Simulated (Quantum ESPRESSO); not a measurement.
# RbCo2Se2: which magnetic order is lowest

A self-consistent run ends on one state, which hangs on the start. Several orders of RbCo2Se2 are started in Quantum ESPRESSO and their energies compared.

Main program and level: Quantum ESPRESSO 7.5; PBEsol; plane waves with GBRV 1.5 PBEsol potentials, no spin-orbit coupling.

### 1. Set-up

Symmetry: I4/mmm, No. 139, tetragonal system. Conventional cell: a = 3.917 Å, b = 3.917 Å, c = 13.952 Å, α = 90.00°, β = 90.00°, γ = 90.00°. Rb has 8 Se at 3.52 Å and 4 Rb at 3.92 Å nearest. Nearest to Co lie 4 Se at 2.36 Å. Nearest to Se lie 4 Co at 2.36 Å and 4 Rb at 3.52 Å. Farther neighbours and most contacts between anions are not listed.

Structure file:

```cif
data_structure
_symmetry_space_group_name_H-M 'P 1'
_symmetry_Int_Tables_number 1
_cell_length_a 7.5059
_cell_length_b 7.5059
_cell_length_c 7.5059
_cell_angle_alpha 149.747
_cell_angle_beta 149.747
_cell_angle_gamma 43.314
_cell_volume 107.06
loop_
_atom_site_label
_atom_site_type_symbol
_atom_site_fract_x
_atom_site_fract_y
_atom_site_fract_z
_atom_site_occupancy
Rb1 Rb 0.00000 0.00000 0.00000 1
Co2 Co 0.75000 0.25000 0.50000 1
Co3 Co 0.25000 0.75000 0.50000 1
Se4 Se 0.34408 0.34408 0.00000 1
Se5 Se 0.65592 0.65592 0.00000 1
```

The cell comes from Materials Project 2023-11-01, a database of computed structures, and need not be the stable phase.

### 2. Run 1, typed as ferro ++

The signs are those of the starting moments on the seeded atoms, the atoms that are given a moment.

Input file pw.in:

```
&CONTROL
  calculation = 'scf'
  prefix = 'pwscf'
  outdir = './tmp'
  pseudo_dir = './pseudo'
  disk_io = 'nowf'
/
&SYSTEM
  ibrav = 0
  nat = 5
  ntyp = 3
  ecutwfc = 40
  ecutrho = 280
  nbnd = 40
  occupations = 'smearing'
  smearing = 'fd'
  degauss = 0.00367493
  nspin = 2
  starting_magnetization(1) = 0
  starting_magnetization(2) = 0.1765
  starting_magnetization(3) = 0
/
&ELECTRONS
  conv_thr = 1d-08
  electron_maxstep = 150
  mixing_beta = 0.3
/
ATOMIC_SPECIES
Rb     85.4678 rb_pbesol_v1.uspp.F.UPF
Co     58.9332 co_pbesol_v1.2.uspp.F.UPF
Se     78.9710 se_pbesol_v1.uspp.F.UPF
CELL_PARAMETERS angstrom
  -1.9587150000    1.9587150000    6.9761120000
   1.9587150000   -1.9587150000    6.9761120000
   1.9587150000    1.9587150000   -6.9761120000
ATOMIC_POSITIONS crystal
Rb      0.0000000000    0.0000000000    0.0000000000
Co      0.7500000000    0.2500000000    0.5000000000
Co      0.2500000000    0.7500000000    0.5000000000
Se      0.3440850000    0.3440850000    0.0000000000
Se      0.6559150000    0.6559150000    0.0000000000
K_POINTS automatic
8 8 8 0 0 0
```

On the command line:

```bash
$ OMP_NUM_THREADS=1 mpirun -n 4 pw.x -nk 4 -in pw.in > pw.out
```

What it wrote:

```text
Program PWSCF v.7.5 starts

     Message from routine setup:
     using ibrav=0 with symmetry is DISCOURAGED, use correct ibrav instead

     K-points division:     npool     =       4
     Subspace diagonalization in iterative solution of the eigenvalue problem:

     G-vector sticks info
     --------------------
     sticks:   dense  smooth     PW     G-vecs:    dense   smooth      PW
     Sum        3069    1757    623                57063    24705    5223

     Using Slab Decomposition

     bravais-lattice index     =            0
     lattice parameter (alat)  =      14.1842  a.u.
     unit-cell volume          =     722.4579 (a.u.)^3
     number of atoms/cell      =            5
     number of atomic types    =            3
     number of electrons       =        55.00
     number of Kohn-Sham states=           40
     kinetic-energy cutoff     =      40.0000  Ry
     charge density cutoff     =     280.0000  Ry
     scf convergence threshold =      1.0E-08
     mixing beta               =       0.3000
     number of iterations used =            8  plain     mixing
     Exchange-correlation= SLA  PW   PSX  PSC
                           (   1   4  10   8   0   0   0)

     celldm(1)=  14.184188  celldm(2)=   0.000000  celldm(3)=   0.000000
     celldm(4)=   0.000000  celldm(5)=   0.000000  celldm(6)=   0.000000

     crystal axes: (cart. coord. in units of alat)
               a(1) = (  -0.260955   0.260955   0.929411 )
               a(2) = (   0.260955  -0.260955   0.929411 )
               a(3) = (   0.260955   0.260955  -0.929411 )

     reciprocal axes: (cart. coord. in units 2 pi/alat)
               b(1) = ( -0.000000  1.916039  0.537975 )
               b(2) = (  1.916039 -0.000000  0.537975 )
               b(3) = (  1.916039  1.916039  0.000000 )

     PseudoPot. # 1 for Rb read from file:
     rb_pbesol_v1.uspp.F.UPF
     Pseudo is Ultrasoft + core correction, Zval =  9.0
     Generated by new atomic code, or converted to UPF format
     Using radial grid of  881 points,  6 beta functions with:
                l(1) =   0
                l(2) =   0
                l(3) =   1
                l(4) =   1
                l(5) =   2
                l(6) =   2
     Q(r) pseudized with  8 coefficients,  rinner =    1.900   1.900   1.900
                                                       1.900   1.900

     PseudoPot. # 2 for Co read from file:
     co_pbesol_v1.2.uspp.F.UPF
     Pseudo is Ultrasoft + core correction, Zval = 17.0
     Generated by new atomic code, or converted to UPF format
     Using radial grid of  863 points,  6 beta functions with:
                l(1) =   0
                l(2) =   0
                l(3) =   1
                l(4) =   1
                l(5) =   2
                l(6) =   2
     Q(r) pseudized with  8 coefficients,  rinner =    1.200   1.200   1.200
                                                       1.200   1.200

     PseudoPot. # 3 for Se read from file:
     se_pbesol_v1.uspp.F.UPF
     Pseudo is Ultrasoft + core correction, Zval =  6.0
     Generated by new atomic code, or converted to UPF format
     Using radial grid of  877 points,  6 beta functions with:
                l(1) =   0
                l(2) =   0
                l(3) =   1
                l(4) =   1
                l(5) =   2
                l(6) =   2
     Q(r) pseudized with  8 coefficients,  rinner =    1.300   1.300   1.300
                                                       1.300   1.300

     atomic species   valence    mass     pseudopotential
     Rb                9.00    85.46780     Rb( 1.00)
     Co               17.00    58.93320     Co( 1.00)
     Se                6.00    78.97100     Se( 1.00)

     Starting magnetic structure
     atomic species   magnetization
     Rb              0.000
     Co              0.176
     Se              0.000

     16 Sym. Ops., with inversion, found

   Cartesian axes

     site n.     atom                  positions (alat units)
         1        Rb     tau(   1) = (   0.0000000   0.0000000   0.0000000  )
         2        Co     tau(   2) = (   0.0000000   0.2609550   0.4647055  )
         3        Co     tau(   3) = (   0.2609550   0.0000000   0.4647055  )
         4        Se     tau(   4) = (   0.0000000   0.0000000   0.6395928  )
         5        Se     tau(   5) = (   0.0000000   0.0000000   1.2192293  )

     number of k points=    59  Fermi-Dirac smearing, width (Ry)=  0.0037
                       cart. coord. in units 2pi/alat
        k(    1) = (   0.0000000   0.0000000   0.0000000), wk =   0.0019531
        k(    2) = (   0.2395049   0.2395049   0.0000000), wk =   0.0078125
        k(    3) = (   0.4790098   0.4790098   0.0000000), wk =   0.0078125
        k(    4) = (   0.7185146   0.7185146   0.0000000), wk =   0.0078125
        k(    5) = (  -0.9580195  -0.9580195   0.0000000), wk =   0.0039062
        [... 54 further k-points ...]

     Dense  grid:    57063 G-vectors     FFT dimensions: (  75,  75,  75)

     Smooth grid:    24705 G-vectors     FFT dimensions: (  60,  60,  60)

     Check: negative core charge=   -0.000014
     Generating pointlists ...
     new r_m :   0.1936 (alat units)  2.7455 (a.u.) for type    1
     new r_m :   0.1296 (alat units)  1.8380 (a.u.) for type    2
     new r_m :   0.1296 (alat units)  1.8380 (a.u.) for type    3

     Initial potential from superposition of free atoms

     starting charge      52.4941, renormalised to      55.0000

     negative rho (up, down):  3.596E-02 3.596E-02
     Starting wfcs are   44 randomized atomic wfcs

     Self-consistent Calculation

     iteration #  1     ecut=    40.00 Ry     beta= 0.30
     Davidson diagonalization with overlap
     ethr =  1.00E-02,  avg # of iterations =  3.8

     negative rho (up, down):  3.502E-02 3.505E-02

     total energy              =    -723.59944266 Ry
     estimated scf accuracy    <      33.83469534 Ry

     total magnetization       =     2.66 Bohr mag/cell
     absolute magnetization    =     3.25 Bohr mag/cell

     iteration #  2     ecut=    40.00 Ry     beta= 0.30
     Davidson diagonalization with overlap
     ethr =  1.00E-02,  avg # of iterations =  3.1

     negative rho (up, down):  3.373E-02 3.381E-02

     total energy              =    -734.34862013 Ry
     estimated scf accuracy    <      43.81404158 Ry

     total magnetization       =     0.16 Bohr mag/cell
     absolute magnetization    =     0.36 Bohr mag/cell

     iteration #  3     ecut=    40.00 Ry     beta= 0.30
     Davidson diagonalization with overlap
     ethr =  1.00E-02,  avg # of iterations =  2.0

     negative rho (up, down):  3.444E-02 3.446E-02

     total energy              =    -735.53254840 Ry
     estimated scf accuracy    <       5.83818782 Ry

     total magnetization       =     1.13 Bohr mag/cell
     absolute magnetization    =     1.22 Bohr mag/cell

     [... further iterations left out ...]

     iteration # 16     ecut=    40.00 Ry     beta= 0.30
     Davidson diagonalization with overlap
     ethr =  9.32E-10,  avg # of iterations =  3.6

     negative rho (up, down):  3.445E-02 3.443E-02

     total energy              =    -736.44258972 Ry
     estimated scf accuracy    <       0.00000033 Ry

     total magnetization       =     2.39 Bohr mag/cell
     absolute magnetization    =     2.47 Bohr mag/cell

     iteration # 17     ecut=    40.00 Ry     beta= 0.30
     Davidson diagonalization with overlap
     ethr =  6.02E-10,  avg # of iterations =  2.0

     negative rho (up, down):  3.445E-02 3.443E-02

     total energy              =    -736.44259005 Ry
     estimated scf accuracy    <       0.00000001 Ry

     total magnetization       =     2.39 Bohr mag/cell
     absolute magnetization    =     2.47 Bohr mag/cell

     iteration # 18     ecut=    40.00 Ry     beta= 0.30
     Davidson diagonalization with overlap
     ethr =  2.68E-11,  avg # of iterations =  3.8

     negative rho (up, down):  3.445E-02 3.443E-02

     total energy              =    -736.44259006 Ry
     estimated scf accuracy    <       0.00000002 Ry

     total magnetization       =     2.39 Bohr mag/cell
     absolute magnetization    =     2.47 Bohr mag/cell

     iteration # 19     ecut=    40.00 Ry     beta= 0.30
     Davidson diagonalization with overlap
     ethr =  2.68E-11,  avg # of iterations =  1.5

     negative rho (up, down):  3.445E-02 3.443E-02

     Magnetic moment per site  (integrated on atomic sphere of radius R)
     atom   1 (R=0.194)  charge=  7.8772  magn=  0.0200
     atom   2 (R=0.130)  charge= 15.3155  magn=  1.0637
     atom   3 (R=0.130)  charge= 15.3155  magn=  1.0637
     atom   4 (R=0.130)  charge=  3.3557  magn=  0.0426
     atom   5 (R=0.130)  charge=  3.3557  magn=  0.0426

     End of self-consistent calculation

     Number of k-points >= 100: set verbosity='high' to print the bands.

     the Fermi energy is     9.1017 ev

!    total energy              =    -736.44259007 Ry
     estimated scf accuracy    <          7.3E-10 Ry
     smearing contrib. (-TS)   =      -0.00230964 Ry
     internal energy E=F+TS    =    -736.44028043 Ry

     The total energy is F=E-TS. E is the sum of the following terms:
     one-electron contribution =    -680.64676804 Ry
     hartree contribution      =     361.48062900 Ry
     xc contribution           =    -136.69103711 Ry
     ewald contribution        =    -280.58310428 Ry

     total magnetization       =     2.39 Bohr mag/cell
     absolute magnetization    =     2.47 Bohr mag/cell

     convergence has been achieved in  19 iterations

=------------------------------------------------------------------------------=
   JOB DONE.
=------------------------------------------------------------------------------=
```

The job ended after 2.8 min (4 MPI ranks of AMD EPYC 7R13 (Zen 3), shared host; peak memory 0.97 GiB).

Spin moment in the atom's sphere by atom:

```
atom  spin moment in the atom's sphere (μB)
 Rb1                                   0.02
 Co2                                   1.06
 Co3                                   1.06
 Se4                                   0.04
 Se5                                   0.04
```

This step gave:

| Property | Result |
| --- | --- |
| smearing term TS | 0.03142 eV |
| magnetization | 2.39 μB |
| absolute magnetization | 2.47 μB |
| final state | ferromagnetic |

(Part 1 of 3 ends here.)

[Logs and program files are shortened in this print: banners, set-up blocks, solver, clock and traceback lines can be left out without a mark of their own.]

[Logs are printed without paths, hosts, clocks, repeated set-up lines and the standing remarks that a program may print on its own settings, such as how far it seeks lower states.]

[Hosts, paths, dates, database ids (printed as entryN), source tags and the programs' standing remarks are cut or masked in the printed files.]

[Where a cell is said to come from a database of computed structures, the database is the Materials Project.]
